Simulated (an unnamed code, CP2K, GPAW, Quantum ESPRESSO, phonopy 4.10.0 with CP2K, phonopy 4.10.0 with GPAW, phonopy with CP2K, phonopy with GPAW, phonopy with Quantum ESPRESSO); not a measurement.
# C (Diamond): bases and programs for finite displacements, part 2 of 3

Aim: the phonons of C (Diamond) from the forces of several programs and bases.

Quantum ESPRESSO 7.5; DFT LDA, scalar-relativistic, plane waves, JTH PAW pseudopotentials (first level; the others are named where they enter).

So far, highest frequency (cm⁻¹): step 5 (force constants by phonopy, Quantum ESPRESSO LDA (own cell)) 1353.

## 8. Force constants by phonopy, GPAW LDA (own cell)

Level of this step: DFT LDA, scalar-relativistic, plane waves, GPAW PAW setups (phonopy 4.10.0 with GPAW).

phonons.py reads:

```python
import numpy as np
import phonopy

ph = phonopy.load('phonopy_disp.yaml', produce_fc=False, is_nac=False)
f = np.load('forces.npy')
ph.forces = f - f.mean(axis=1, keepdims=True)
ph.produce_force_constants()
ph.symmetrize_force_constants()
ph.run_mesh([2, 2, 2], is_gamma_center=True)
for q, w, x in zip(ph.mesh.qpoints, ph.mesh.weights, ph.mesh.frequencies):
    print('q', np.round(q, 4), 'weight', w, 'THz', np.round(x, 3))
ph.run_mesh([15, 15, 15], is_gamma_center=True)
ph.run_thermal_properties(temperatures=[100, 300], cutoff_frequency=0.05)
for t, F, S, C in zip(*ph.thermal_properties.thermal_properties):
    print(f'T {t:.0f} K  F {F:.3f} kJ/mol  S {S:.3f} J/K/mol  Cv {C:.3f} J/K/mol')
```

Run with:

```bash
$ python phonons.py
```

The log of the run:

```text
q [0. 0. 0.] weight 1 THz [-0.     0.     0.    39.784 39.784 39.784]
q [-0.5  0.   0. ] weight 4 THz [16.488 16.488 32.415 37.028 37.028 37.969]
q [-0.5 -0.5  0. ] weight 3 THz [23.615 23.615 33.054 33.054 36.646 36.646]
T 100 K  F 35.428 kJ/mol  S 0.206 J/K/mol  Cv 0.683 J/K/mol
T 300 K  F 35.003 kJ/mol  S 5.265 J/K/mol  Cv 12.617 J/K/mol
```

Numbers from this step:

```yaml
highest_optical_zone_centre_mode_no_lo_to_term: 1327 cm⁻¹
lowest_optical_zone_centre_mode: 1327 cm⁻¹
lowest_mode_on_the_q_mesh_acoustic_ones_at_the_zone_centre_apart: 550.0 cm⁻¹
```

No LO-TO term; unit eigenvectors of the mass-weighted matrix. Modes at Γ:

```
mode  frequency (cm⁻¹)  symmetry
   1               0.0       T1u
   2               0.0       T1u
   3               0.0       T1u
   4            1327.0       T2g
   5            1327.0       T2g
   6            1327.0       T2g
```

Frequencies (cm⁻¹) at each irreducible wavevector; negative means imaginary. Frequencies by wavevector:

```
q (fractions)  star  mode 1  mode 2  mode 3  mode 4  mode 5  mode 6
        0 0 0     1       0       0       0    1327    1327    1327
     -0.5 0 0     4     550     550    1081    1235    1235    1266
  -0.5 -0.5 0     3   787.7   787.7    1103    1103    1222    1222
```

Phonopy, no LO-TO term. Phonon branches along the path, in cm⁻¹:

```
    point  branch 1  branch 2  branch 3  branch 4  branch 5  branch 6
        Γ         0         0         0      1327      1327      1327
  halfway       483       483       743      1256      1256      1355
        X       788       788      1103      1103      1222      1222
  halfway       772       842      1092      1114      1193      1228
        U       726       951      1062      1124      1143      1240
jump to K       726       951      1062      1124      1143      1240
  halfway       431       558       766      1270      1276      1319
        Γ         0         0         0      1327      1327      1327
  halfway       369       369       692      1288      1288      1337
        L       550       550      1081      1235      1235      1266
  halfway       646       776      1088      1164      1216      1236
        W       865       865      1101      1101      1178      1178
  halfway       824       824      1103      1103      1202      1202
        X       788       788      1103      1103      1222      1222
```

The phonon branches as a text plot (rows in cm⁻¹):

```
   1326 |***********            ****************
   1270 |    ***    *     ********          *********
   1213 |       **   *****   **                  *********  *****
   1157 |         ***   *****                         *  ***
   1101 |          ****** **                     ****************
   1044 |         *      ***                    *
    988 |                 ****
    931 |        *       *  * *                *         *
    875 |               *      *              *        ** ***
    818 |       *     **     *                               ***
    762 |      *   *******    * *            *        * **      *
    706 |         *       **                *        * *
    649 |     *  *          *  * *                  * *
    593 |                    *             *       ***
    536 |    *  *             * * *             ****
    480 |      *               * *        *   **
    423 |     *                 *  *         *
    367 |   *                    **      *  *
    310 |    *                    * *      *
    254 |  **                      *    * *
    198 |                          **    *
    141 | **                        *** *
     85 | *                          **
     28 |*                             *
         Γ           X  U|K            Γ         L        W     X
```

The highest mode goes from 1353.3 cm⁻¹ in the first level to 1354.6 cm⁻¹, in a cell 0.1 % larger.

## 9. The two compared: Quantum ESPRESSO LDA JTH PAW 50 (own cell) and GPAW LDA 650 (own cell)

Modes are matched by rank at each shared wavevector, so modes of unlike symmetry can be paired where their order differs.

Numbers from this step:

| Quantity | Value |
| --- | --- |
| root-mean-square difference | 1.18 cm⁻¹ |
| largest difference | 1.55 cm⁻¹ |
| root-mean-square difference on the path | 1 cm⁻¹ |
| largest difference on the path | 1.6 cm⁻¹ |

The 12 of 15 modes that differ most. Frequencies side by side:

```
q (reciprocal lattice)  mode  Quantum ESPRESSO LDA JTH PAW 50 (own cell) (cm⁻¹)  GPAW LDA 650 (own cell) (cm⁻¹)
                 0 0 0     4                                               1325                            1327
                 0 0 0     5                                               1325                            1327
                 0 0 0     6                                               1325                            1327
              -0.5 0 0     3                                               1080                            1081
              -0.5 0 0     4                                               1234                            1235
              -0.5 0 0     5                                               1234                            1235
           -0.5 -0.5 0     1                                              788.7                           787.7
           -0.5 -0.5 0     2                                              788.7                           787.7
           -0.5 -0.5 0     3                                               1101                            1103
           -0.5 -0.5 0     4                                               1101                            1103
           -0.5 -0.5 0     5                                               1221                            1222
           -0.5 -0.5 0     6                                               1221                            1222
```

Lines: Quantum ESPRESSO LDA JTH PAW 50 (own cell). Phonon branches along the path, in cm⁻¹:

```
  point  branch 1  branch 2  branch 3  branch 4  branch 5  branch 6
      Γ         0         0         0      1326      1326      1326
halfway       483       483       743      1255      1255      1353
      X       789       789      1101      1101      1221      1221
halfway       773       843      1091      1112      1192      1227
      U       726       952      1061      1124      1142      1239
      K       726       952      1061      1124      1142      1239
halfway       432       558       766      1268      1275      1318
      Γ         0         0         0      1326      1326      1326
halfway       369       369       691      1286      1286      1336
      L       551       551      1080      1234      1234      1266
halfway       647       777      1087      1163      1215      1234
      W       866       866      1100      1100      1177      1177
halfway       825       825      1101      1101      1201      1201
      X       789       789      1101      1101      1221      1221
```

The same for GPAW LDA 650 (own cell):

```
point  branch 1  branch 2  branch 3  branch 4  branch 5  branch 6
    Γ         0         0         0      1327      1327      1327
    X       788       788      1103      1103      1222      1222
    U       726       951      1062      1124      1143      1240
    K       726       951      1062      1124      1143      1240
    Γ         0         0         0      1327      1327      1327
    L       550       550      1081      1235      1235      1266
    W       865       865      1101      1101      1178      1178
    X       788       788      1103      1103      1222      1222
```

The first set of phonon branches as a text plot (rows in cm⁻¹):

```
   1326 |***********            ****************
   1270 |    ***    *     *********        **********
   1213 |       **   *****   **                  *********   ****
   1157 |         ***   *****                         *  ****
   1101 |          ****** **                     ****************
   1044 |         *      ***                    *
    988 |                 ****
    931 |        *       *  * *                *         *
    875 |               *      *              *        ** ***
    818 |       *     **     *                           *   ***
    762 |      *   *******    * *            *        * *       *
    706 |         *       **                *        * *
    649 |     *  *          *  * *                  * *
    593 |                    *             *       ***
    536 |    *  *             * * *             ****
    480 |      *               * *        *   **
    423 |     *                 *  *         *
    367 |   *                    **      *  *
    310 |    *                    * *      *
    254 |  **                      *    * *
    198 |                          **    *
    141 | **                        *** *
     85 | *                          **
     28 |*                             *
         Γ           X   K             Γ         L        W     X
```

Differences on the mesh leave out the acoustic modes at Γ and count each listed wavevector once.

The largest difference on the solved modes is 1.55 cm⁻¹, 0.11 % of the first level's highest frequency.

## 10. Displaced cells, CP2K LDA SZV-MOLOPT-SR-GTH

Gaussian orbitals (SZV-MOLOPT-SR-GTH) carry the states and a plane-wave grid the density; both limit the forces.

This step: DFT LDA, Gaussian and plane waves, SZV-MOLOPT-SR-GTH basis, GTH pseudopotentials (CP2K 2026.2).

forces.py reads:

```python
import os
import numpy as np
from ase.io import read, write
from ase.units import Rydberg
from ase.calculators.cp2k import CP2K
from glob import glob

INP = '''&FORCE_EVAL
 &DFT
  &XC
   &XC_FUNCTIONAL PADE
   &END
  &END
  &MGRID
   REL_CUTOFF 60
  &END
  &QS
   EPS_DEFAULT 1E-12
  &END
  &KPOINTS
   SCHEME MONKHORST-PACK 2 2 2
   GAMMA_CENTERED T
  &END
  &SCF
   EPS_SCF 2E-8
   SCF_GUESS ATOMIC
   ADDED_MOS 32
   &DIAGONALIZATION
   &END
   &MIXING
    METHOD BROYDEN_MIXING
    ALPHA 0.2
    NBUFFER 10
   &END
   &SMEAR
    METHOD FERMI_DIRAC
    ELECTRONIC_TEMPERATURE 300
   &END
  &END
 &END
&END'''

def calculator(label):
    return CP2K(command='mpirun -n 4 cp2k.psmp -s', label=label, xc=None, basis_set='SZV-MOLOPT-SR-GTH', basis_set_file='BASIS_MOLOPT',
                potential_file='GTH_POTENTIALS', pseudo_potential='GTH-PADE', cutoff=800 * Rydberg, max_scf=200,
                stress_tensor=False, print_level='MEDIUM', inp=INP)

forces = []
for name in sorted(glob('POSCAR-*')):
    atoms = read(name, format='vasp')
    atoms.calc = calculator(name.replace('POSCAR', 'disp'))
    forces.append(atoms.get_forces())
    print(name, 'energy', round(atoms.get_potential_energy(), 6), 'eV  largest force', round(float(abs(forces[-1]).max()), 5), 'eV/A', flush=True)
    atoms.calc.close()
np.save('forces.npy', np.array(forces))
```

POSCAR reads:

```
C 
 1.0000000000000000
    -1.7646874000000001    0.0000000000000000    1.7646873999999997
     0.0000000000000000    1.7646874000000008    1.7646874000000001
    -1.7646874000000006    1.7646874000000012    0.0000000000000000
 C  
   2
Direct
  0.5000000000000000  0.5000000000000000  0.5000000000000000
  0.2500000000000000  0.2500000000000000  0.2500000000000000
```

displace.py reads:

```python
import phonopy
from phonopy.interface.calculator import read_crystal_structure, write_supercells_with_displacements

cell, info = read_crystal_structure('POSCAR', interface_mode='vasp')
ph = phonopy.Phonopy(cell, supercell_matrix=[2, 2, 2], primitive_matrix='P')
ph.generate_displacements(distance=0.03)
write_supercells_with_displacements('vasp', ph.supercell, ph.supercells_with_displacements)
ph.save('phonopy_disp.yaml')
print(len(ph.supercells_with_displacements), 'displaced supercells of', len(ph.supercell), 'atoms')
```

Run with:

```bash
$ python displace.py
$ python forces.py
```

The log of the run:

```text
POSCAR-001 energy -2478.357972 eV  largest force 1.29296 eV/A
```

Numbers from this step:

| Item | Value |
| --- | --- |
| net force left over, by displaced cell | 1.00e-5 eV/Å |

The largest force component is 1.3 eV/Å.

## 11. Force constants by phonopy, CP2K LDA SZV-MOLOPT-SR-GTH

phonons.py is that of step 8.

Run with:

```bash
$ python phonons.py
```

The log of the run:

```text
q [0. 0. 0.] weight 1 THz [-0.    -0.     0.    45.252 45.252 45.252]
q [-0.5  0.   0. ] weight 4 THz [18.538 18.538 37.198 42.348 42.546 42.546]
q [-0.5 -0.5  0. ] weight 3 THz [27.115 27.115 38.867 38.867 40.775 40.775]
T 100 K  F 40.369 kJ/mol  S 0.133 J/K/mol  Cv 0.446 J/K/mol
T 300 K  F 40.070 kJ/mol  S 3.829 J/K/mol  Cv 9.749 J/K/mol
```

Worked out from the results:

```
highest optical zone-centre mode (no LO-TO term)                   : 1509 cm⁻¹
lowest optical zone-centre mode                                    : 1509 cm⁻¹
lowest mode on the q mesh (acoustic ones at the zone centre apart) : 618.4 cm⁻¹
```

No LO-TO term; unit eigenvectors of the mass-weighted matrix. Modes at Γ:

```
mode  frequency (cm⁻¹)  symmetry
   1               0.0       T1u
   2               0.0       T1u
   3               0.0       T1u
   4            1509.5       T2g
   5            1509.5       T2g
   6            1509.5       T2g
```

Frequencies (cm⁻¹) at each irreducible wavevector; negative means imaginary. Frequencies by wavevector:

```
q (fractions)  star  mode 1  mode 2  mode 3  mode 4  mode 5  mode 6
        0 0 0     1       0       0       0    1509    1509    1509
     -0.5 0 0     4   618.4   618.4    1241    1413    1419    1419
  -0.5 -0.5 0     3   904.5   904.5    1296    1296    1360    1360
```

The highest mode goes from 1353 cm⁻¹ in the first level to 1527 cm⁻¹ in the same cell.

## 12. Side by side: Quantum ESPRESSO LDA JTH PAW 50 (own cell) and CP2K LDA SZV-MOLOPT-SR-GTH 800

Modes are paired by rank here, not by symmetry.

Numbers from this step:

* root-mean-square difference: 156.6 cm⁻¹
* largest difference: 195.2 cm⁻¹
* root-mean-square difference on the path: 145.5 cm⁻¹
* largest difference on the path: 195.3 cm⁻¹

(Part 2 of 3 ends here.)

[Host names and launcher messages were left out of these logs when they were recorded.]

[Logs are printed without paths, hosts, clocks, repeated set-up lines and the standing remarks that a program may print on its own settings, such as how far it seeks lower states.]

[Hosts, paths, dates, database ids (printed as entryN), source tags and the programs' standing remarks are cut or masked in the printed files.]
